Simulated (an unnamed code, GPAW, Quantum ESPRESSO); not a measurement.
# Angle-resolved view of monolayer Al2ZnS4, part 3 of 3

Aim: the bands that angle-resolved photoemission would see on monolayer Al2ZnS4, and the vacuum level.

unnamed code, Quantum ESPRESSO 7.5 and GPAW 26.7.0; DFT, PBEsol, plane-wave PAW, default files, scalar-relativistic (the session's first sound run).

So far, work function, upper face (eV): step 3 (relaxation, PBEsol) 3.38; step 4 (bands by layer, PBEsol) 3.26; step 6 (Quantum ESPRESSO: planar potential) 3.26.

### 8. Quantum ESPRESSO: bands

The bands are solved at chosen points on the fixed potential, and their plane-wave coefficients give each state's share by layer.

bands.in reads:

```
&control
  calculation = 'bands'
  prefix = 'pes'
  outdir = './tmp'
  pseudo_dir = './pp'
  verbosity = 'high'
  tefield = .true.
  dipfield = .true.
/
&system
  ibrav = 0
  nat = 7
  ntyp = 3
  ecutwfc = 40.0
  ecutrho = 200.0
  occupations = 'smearing'
  nbnd = 34
  smearing = 'fd'
  degauss = 0.00147
  edir = 3
  emaxpos = 0.98
  eopreg = 0.04
  eamp = 0.0
/
&electrons
  conv_thr = 4.2e-08
  mixing_beta = 0.3
  electron_maxstep = 120
  mixing_mode = 'local-TF'
  diago_full_acc = .true.
/
ATOMIC_SPECIES
S 32.0600 s_pbesol_v1.4.uspp.F.UPF
Al 26.9815 al_pbesol_v1.uspp.F.UPF
Zn 65.3800 zn_pbesol_v1.uspp.F.UPF
CELL_PARAMETERS angstrom
 3.696130227 0.000000000 0.000000000
 -1.848065114 3.200942672 0.000000000
 0.000000000 0.000000000 23.983768179
ATOMIC_POSITIONS crystal
S 0.000000000 0.000000000 0.684583217
Al 0.333333333 0.666666667 0.646742830
S 0.333333333 0.666666667 0.555093408
Al 0.666666667 0.333333333 0.496794287
S -0.000000000 -0.000000000 0.451865145
Zn -0.000000000 -0.000000000 0.344203536
S 0.666666667 0.333333333 0.319510101
K_POINTS crystal
48
 0.33333333 0.33333333 0.00000000 1
 0.31666667 0.31666667 0.00000000 1
 0.30000000 0.30000000 0.00000000 1
 0.28333333 0.28333333 0.00000000 1
 0.26666667 0.26666667 0.00000000 1
 0.25000000 0.25000000 0.00000000 1
 ! [... 40 more points ...]
 0.36666667 0.26666667 0.00000000 1
 0.35000000 0.30000000 0.00000000 1
```

Launch:

```sh
$ OMP_NUM_THREADS=1 mpirun -n 4 pw.x -nk 4 -in bands.in > bands.out
```

A(k,E), total over k along the path and E. Zero: Fermi level.

Values in eV⁻¹, 12 rows by 16 columns, each cell a mean:
```
1.95 1.81 1.23 1.61 2.54 2.60 2.86 2.64 3.05 2.55 1.62 1.82 1.96 1.85 1.48 1.90
1.08 1.58 2.31 2.25 1.86 2.70 2.76 2.81 1.90 1.14 0.94 0.53 0.46 0.56 1.47 1.13
0.64 0.90 1.14 1.49 1.76 1.14 1.54 1.27 1.29 1.21 0.79 0.90 0.99 1.24 0.98 0.63
0.60 0.40 0.24 0.21 0.35 1.45 2.36 1.97 0.98 0.95 1.43 1.53 1.37 1.42 0.79 0.62
0.92 0.92 0.91 1.03 1.43 1.59 0.88 1.25 1.56 1.49 1.40 1.40 1.57 1.10 0.94 0.92
0.24 0.27 0.73 1.16 1.44 0.97 0.99 0.95 1.26 0.98 0.82 1.07 1.10 0.96 0.32 0.24
1.33 1.72 1.44 1.18 1.03 1.50 1.91 1.64 1.15 1.56 1.60 1.18 1.06 1.11 1.68 1.33
1.12 1.24 2.00 2.53 2.24 2.70 2.89 2.97 2.68 1.91 1.31 1.19 1.24 1.30 1.13 1.11
2.74 2.45 1.69 1.34 2.10 2.00 2.08 1.96 1.95 1.84 2.34 2.69 2.42 2.12 2.29 2.72
2.64 2.46 2.49 2.96 2.90 2.56 1.93 2.22 2.73 2.94 2.99 3.15 3.67 3.58 2.92 2.66
5.00 5.43 5.59 5.24 4.55 3.92 3.83 3.86 4.19 4.86 4.60 4.51 4.31 4.75 5.32 5.02
1.76 1.45 1.25 1.15 1.13 1.05 0.98 1.01 1.10 1.16 1.27 1.07 0.74 0.77 1.10 1.73
```
Columns: k along the path (Å⁻¹) from 0 to 2.68; rows upwards: E (eV) from -7.7 to 3.73.

Peaks of A(k,E) at the labelled points: for each region the eleven nearest the zero at most, each over 6 % of that point's highest, and the highest may be left out; weight and spread sum the levels within three half widths or 0.3 eV, so near peaks share levels. Peaks of the spectral function, the first 40 of 104 rows:

| point | weight on | E (eV) | A (1/eV) | weight near the peak | rms spread of levels (eV) |
| --- | --- | --- | --- | --- | --- |
| K | total | -4.86 | 4.436 | 2 | 0.044 |
| K | total | -4.22 | 3.502 | 2 | 0.091 |
| K | total | -3.04 | 2.438 | 1 | 0 |
| K | total | -2.5 | 2.377 | 1 | 0 |
| K | total | -0.66 | 2.207 | 1 | 0 |
| K | total | 0.88 | 2.218 | 1 | 0 |
| K | total | 2.22 | 2.282 | 1 | 0 |
| K | total | 3.3 | 3.727 | 2 | 0.067 |
| K | top | -7.08 | 1.854 | 0.841 | 0 |
| K | top | -6.5 | 0.707 | 0.346 | 0.124 |
| K | top | -5.96 | 0.414 | 0.24 | 0.163 |
| K | top | -4.9 | 1.092 | 0.49 | 0.03 |
| K | top | -4.26 | 1.168 | 0.6 | 0.077 |
| K | top | -2.5 | 0.163 | 0.064 | 0 |
| K | top | 0.88 | 1.233 | 0.565 | 0 |
| K | top | 2.22 | 1.571 | 0.709 | 0 |
| K | top | 3.34 | 1.486 | 0.754 | 0.066 |
| K | middle | -6.46 | 2.072 | 1.349 | 0.125 |
| K | middle | -6.32 | 2.094 | 1.874 | 0.225 |
| K | middle | -5.96 | 1.59 | 1.224 | 0.172 |
| K | middle | -4.82 | 2.162 | 0.977 | 0.029 |
| K | middle | -4.08 | 1.716 | 0.87 | 0.077 |
| K | middle | -3.04 | 0.385 | 0.106 | 0 |
| K | middle | -2.5 | 1.364 | 0.618 | 0 |
| K | middle | 0.88 | 0.721 | 0.327 | 0 |
| K | middle | 2.22 | 0.628 | 0.267 | 0 |
| K | middle | 3.26 | 1.804 | 0.967 | 0.064 |
| K | bottom | -6.04 | 5.202 | 3.367 | 0.121 |
| K | bottom | -5.5 | 2.512 | 1.253 | 0.194 |
| K | bottom | -4.9 | 1.189 | 0.428 | 0.019 |
| K | bottom | -4.26 | 0.956 | 0.443 | 0.079 |
| K | bottom | -3.04 | 1.93 | 0.871 | 0 |
| K | bottom | -2.52 | 0.619 | 0.208 | 0 |
| K | bottom | -0.66 | 2.014 | 0.94 | 0 |
| Γ | total | -5.28 | 2.697 | 1 | 0 |
| Γ | total | -4.54 | 4.587 | 2 | 0 |
| Γ | total | -3.68 | 2.82 | 1 | 0 |
| Γ | total | -3.2 | 4.948 | 2 | 0 |
| Γ | total | -2.74 | 4.778 | 2 | 0 |
| Γ | total | -1.24 | 2.319 | 1 | 0 |

Levels are drawn here with a half width of 0.15 eV, so heights of A(k,E) don't compare between steps with other widths.

### 9. The same cell in GPAW

This step: DFT, PBEsol, PAW datasets of GPAW, plane waves, scalar-relativistic (GPAW 26.7.0).

GPAW, with its own PAW datasets and plane waves, is a further check on the main run's cell.

run.py reads:

```python
import json
import numpy as np
from ase import Atoms
from ase.parallel import paropen
from gpaw import GPAW, PW, FermiDirac, Mixer, MixerDif, setup_paths

setup_paths.insert(0, '.')
atoms = Atoms(['S', 'Al', 'S', 'Al', 'S', 'Zn', 'S'],
              cell=[[3.69613, 0.0, 0.0], [-1.848065, 3.200943, 0.0], [0.0, 0.0, 23.983768]],
              scaled_positions=[[0.0, 0.0, 0.684583], [0.333333, 0.666667, 0.646743], [0.333333, 0.666667, 0.555093], [0.666667, 0.333333, 0.496794], [-0.0, -0.0, 0.451865], [-0.0, -0.0, 0.344204], [0.666667, 0.333333, 0.31951]],
              pbc=(True, True, False))
params = dict(mode=PW(420),
              xc='PBEsol',
              kpts={'size': (12, 12, 1), 'gamma': True},
              occupations=FermiDirac(0.02),
              nbands=-9,
              maxiter=200,
              txt='gs.txt',
              mixer=Mixer(0.05, 8, 80),
              poissonsolver={'dipolelayer': 'xy'})
atoms.calc = calc = GPAW(**params)
atoms.get_potential_energy()
ef = calc.get_fermi_level()
nk, ns = len(calc.get_ibz_k_points()), calc.get_number_of_spins()
out = dict(free=atoms.get_potential_energy(force_consistent=True), ef=ef, nel=calc.get_number_of_electrons(), cell=atoms.cell[:], frac=atoms.get_scaled_positions(wrap=False),
           eig=[[calc.get_eigenvalues(k, s) for k in range(nk)] for s in range(ns)], forces=atoms.get_forces(apply_constraint=False))
out['v'] = calc.get_electrostatic_potential().mean(axis=(0, 1))
out['site_potential'] = calc.get_atomic_electrostatic_potentials()
dos = calc.dos(shift_fermi_level=False)
e = ef + np.arange(-30, 12, 0.05)
out['e'], out['dos'] = e - ef, dos.raw_dos(e, width=0.12)
kpts = [[0.333333, 0.333333, 0.0], [0.316667, 0.316667, 0.0], [0.3, 0.3, 0.0], [0.283333, 0.283333, 0.0], ..., [0.35, 0.3, 0.0]]  # list cut here
bands = calc.fixed_density(kpts=kpts, symmetry='off', txt='bands.txt', convergence={'bands': -2})
out['band_e'] = [[bands.get_eigenvalues(k, s) for k in range(len(kpts))] for s in range(ns)]
bands.write('bands.gpw', mode='all')
with paropen('out.json', 'w') as f:
    json.dump(out, f, default=lambda a: a.tolist())
```

Launch:

```sh
$ gpaw-setup -f PBEsol S > setup.log
$ gpaw-setup -f PBEsol Al > setup.log
$ gpaw-setup -f PBEsol Zn > setup.log
$ OMP_NUM_THREADS=1 mpirun -n 4 gpaw python run.py > run.log
```

Numbers from this step:

* free energy: -33.32 eV
* Fermi energy: 0.2408 eV
* work function, upper face: 3.262 eV
* work function, lower face: 6.628 eV
* DOS at the Fermi level: 0.898 states/eV/cell

A(k,E), total over k along the path and E. Zero: Fermi level.

Ten even steps from '_' (0.18 eV⁻¹) to '@' (6.03 eV⁻¹), each cell a mean:
```
==--::......::====----::::::::--**++--::::::::::::::....::==
..::----::....::--============++--..____....::::::::::::::..
....::::--==--::::--==========--::::::..______________::::..
____......::--==----------------::..__..::........::::::____
______..::::::::::..__..::..____..::..______..........______
........__________....______..::::::::::::..____..::..::....
____________________::==++++--..____..::::::::::::::________
________________..::--::::::--::::..____....::::..__________
......::::::::--::::..______..::..::----::::::::::::::......
__________..::::--::::::::::::::--......::::::::..__________
________....__....______________....____________....________
......::....::..______..............::______________::::....
::----::::::..::----====++++==::::::::====--------::::::--::
..____..::==++====--==++++++++++--::............::::..____..
::::--==----::....--==::::::----==++====::..........::::::::
==------::....::----::------::::::..::--++++================
======--------====--==--::--==--====--::..::--==----::--====
----------==++====++----------====--==++++++******++++==----
@@%%%%%%@@@@@@@@%%####********##%%%%%%##%%%%%%%%@@@@@@@@@@@@
####%%@@%%%%####**++++++++++++++**##########********%%%%####
----::..::--::......................::::..............::----
::::::::..__..::::::............::::......::..____......::::
```
Columns: k along the path (Å⁻¹) from 0 to 2.68; rows upwards: E (eV) from -7.7 to 3.61.

Peaks of A(k,E) at the labelled points: for each region the eleven nearest the zero at most, each over 6 % of that point's highest, and the highest may be left out; weight and spread sum the levels within three half widths or 0.3 eV, so near peaks share levels. Peaks of the spectral function, the first 40 of 105 rows:

| point | weight on | E (eV) | A (1/eV) | weight near the peak | rms spread of levels (eV) |
| --- | --- | --- | --- | --- | --- |
| K | total | -4.86 | 4.466 | 2 | 0.042 |
| K | total | -4.2 | 3.551 | 2 | 0.088 |
| K | total | -3.04 | 2.441 | 1 | 0 |
| K | total | -2.52 | 2.377 | 1 | 0 |
| K | total | -0.64 | 2.202 | 1 | 0 |
| K | total | 0.88 | 2.216 | 1 | 0 |
| K | total | 2.24 | 2.267 | 1 | 0 |
| K | total | 3.32 | 3.882 | 2 | 0.057 |
| K | top | -7.08 | 1.842 | 0.836 | 0 |
| K | top | -6.5 | 0.685 | 0.361 | 0.136 |
| K | top | -5.98 | 0.436 | 0.272 | 0.156 |
| K | top | -4.88 | 1.032 | 0.461 | 0.028 |
| K | top | -4.24 | 1.121 | 0.565 | 0.072 |
| K | top | -2.5 | 0.149 | 0.058 | 0 |
| K | top | 0.88 | 1.144 | 0.523 | 0 |
| K | top | 2.24 | 1.564 | 0.709 | 0 |
| K | top | 3.34 | 1.417 | 0.691 | 0.056 |
| K | middle | -7.08 | 0.617 | 0.154 | 0 |
| K | middle | -6.32 | 2.493 | 2.174 | 0.216 |
| K | middle | -5.98 | 1.843 | 1.493 | 0.166 |
| K | middle | -4.82 | 2.195 | 0.984 | 0.027 |
| K | middle | -4.1 | 1.729 | 0.869 | 0.074 |
| K | middle | -3.04 | 0.384 | 0.106 | 0 |
| K | middle | -2.5 | 1.312 | 0.594 | 0 |
| K | middle | 0.88 | 0.756 | 0.345 | 0 |
| K | middle | 2.24 | 0.617 | 0.264 | 0 |
| K | middle | 3.28 | 1.911 | 0.998 | 0.054 |
| K | bottom | -6.04 | 4.812 | 3.003 | 0.114 |
| K | bottom | -5.48 | 2.359 | 0.888 | 0 |
| K | bottom | -4.9 | 1.211 | 0.441 | 0.014 |
| K | bottom | -4.24 | 0.995 | 0.461 | 0.076 |
| K | bottom | -3.04 | 1.935 | 0.872 | 0 |
| K | bottom | -2.52 | 0.629 | 0.212 | 0 |
| K | bottom | -0.64 | 2.008 | 0.939 | 0 |
| K | bottom | 3.36 | 0.302 | 0.14 | 0.035 |
| Γ | total | -4.54 | 4.582 | 2 | 0 |
| Γ | total | -3.66 | 2.834 | 3 | 0.218 |
| Γ | total | -3.22 | 4.929 | 2 | 0 |
| Γ | total | -2.72 | 4.757 | 2 | 0 |
| Γ | total | -1.24 | 2.317 | 1 | 0 |

The planar mean, electrostatic potential oscillates, so the rows of the table below give means over windows of 1 Å about each position, cut where the curve ends. Its maxima inside the range that stand out by 2 % of the span (Å: eV): 1.6: 6.63, 9.5: 3.56, 11.5: -8.64, 12.6: -5.15, 14.3: 0.444. Its minima: 7.8: -16.3, 10.9: -15.1, 11.9: -10.1, 13.3: -14.4, 16.4: -17.7.

From the Fermi level. Planar mean, electrostatic potential against z; means over each step:

z (Å), planar mean, electrostatic potential (eV) and a bar from the least value:
```
        0        6.0 #############################
        1        6.6 ##############################
        2        6.6 ##############################
        3        6.6 ##############################
        4        6.6 ##############################
        5        6.6 ##############################
        6        6.3 #############################
        7       -0.5 ####################
        8      -12.7 ##
        9        0.5 #####################
       10        0.5 #####################
       11      -11.6 ####
       12       -8.5 ########
       13       -9.6 #######
       14       -2.8 ################
       15       -5.4 #############
       16      -14.1 
       17       -5.0 #############
       18        2.8 ########################
       19        3.2 #########################
       20        3.3 #########################
       21        3.3 #########################
       22        3.3 #########################
       23        3.3 #########################
```

The DOS has structure finer than the step of the table below, so its rows give means over 1 eV, whole bins alone (the curve runs from -17.4 to 3.35 eV). Peaks (eV: height): -13.4: 6.07, -6.3: 15.7, -6.0: 17.7, -5.0: 5.16, -2.8: 6.30, -0.8: 5.86, 3.0: 5.02.

The DOS by E, zero at the Fermi level; means over each step:

E (eV), DOS (states/eV/cell) and a bar:
```
      -16        0.6 ##
      -15        2.4 ######
      -14        2.1 #####
      -13        1.0 ##
      -12        1.9 #####
      -11        0.0 
      -10        0.0 
       -9        0.5 #
       -8        2.3 ######
       -7        2.4 ######
       -6       11.9 ##############################
       -5        4.6 ############
       -4        4.0 ##########
       -3        3.8 #########
       -2        1.2 ###
       -1        3.0 #######
        0        1.1 ###
        1        2.2 #####
        2        3.0 ########
```

Levels are drawn here with a half width of 0.15 eV, so heights of A(k,E) don't compare between steps with other widths.

### 10. Cross-check between programs

Same cell, functional and SCF mesh; potentials, basis and cutoffs are each program's own. Levels count from each run's own zero.

| quantity | unnamed code | QE | GPAW |
| --- | --- | --- | --- |
| work function, upper face (eV) | 3.26 | 3.26 | 3.26 |
| level at K (eV) | -2.51 | -2.51 | -2.51 |
| level at K (eV) | -0.65 | -0.65 | -0.65 |
| level at K (eV) | 0.88 | 0.89 | 0.88 |
| level at K (eV) | 2.23 | 2.21 | 2.23 |
| level at Γ (eV) | -1.24 | -1.25 | -1.24 |
| level at Γ (eV) | 0.09 | 0.07 | 0.09 |
| level at Γ (eV) | 0.17 | 0.17 | 0.17 |
| level at Γ (eV) | 1.46 | 1.45 | 1.46 |
| level at M (eV) | -1.37 | -1.37 | -1.36 |
| level at M (eV) | -0.75 | -0.76 | -0.75 |
| level at M (eV) | -0.12 | -0.12 | -0.12 |
| level at M (eV) | 0.43 | 0.43 | 0.43 |

### 11. What came out

```yaml
work_function: 3.26 eV (other face 6.62 eV)
```

In words: The Fermi level of monolayer Al2ZnS4 lies 3.26 eV (other face 6.62 eV) below the vacuum. At 21.2 eV the valence spectrum has its highest listed peaks within 10.8 eV at 4.9 eV (S 3p), 5.4 eV (S 3p), 6.3 eV (S 3p), 7.7 eV (S 3p) and 8.4 eV (S 3p). At 1486.7 eV the valence spectrum has its highest listed peaks within 13 eV at 5.0 eV (S 3p), 6.0 eV (Zn 3d) and 7.7 eV (mixed, S 3p leading). The shell named is the one with most of the intensity, cross sections included, not always the one with most states there. In the main run, from 1486.7 eV towards hard X-rays the S 3s share grows by 27 points, as its cross section falls more slowly with photon energy than those of the shells it gains on. The plane-wave programs agree on the work function, upper face to 0.01 eV. Over the 12 levels in this table, those of QE differ from the unnamed code's by 0.006 eV on average and 0.017 eV at most, matching each to the nearest level within 0.3 eV. Over the 12 levels in this table, those of GPAW differ from the unnamed code's by 0.001 eV on average and 0.003 eV at most, matching each to the nearest level within 0.3 eV. The structure comes from a computed Materials Project entry, not from a measurement. The in-plane lattice is the parent's, not this functional's own. Semilocal functionals put filled localised shells such as Zn 3d too near the top of the filled states. Small or evenly spaced maxima in the DOS and spectra can be ripples of the k-mesh.

[Logs are printed without paths, hosts, clocks, repeated set-up lines and the standing remarks that a program may print on its own settings, such as how far it seeks lower states.]

[Hosts, paths, dates, database ids (printed as entryN), source tags and the programs' standing remarks are cut or masked in the printed files.]

[Maps of the electrostatic potential energy from the unnamed code leave out the sawtooth potential of an applied field or a dipole correction, so their vacuum need not be flat; work functions include it.]
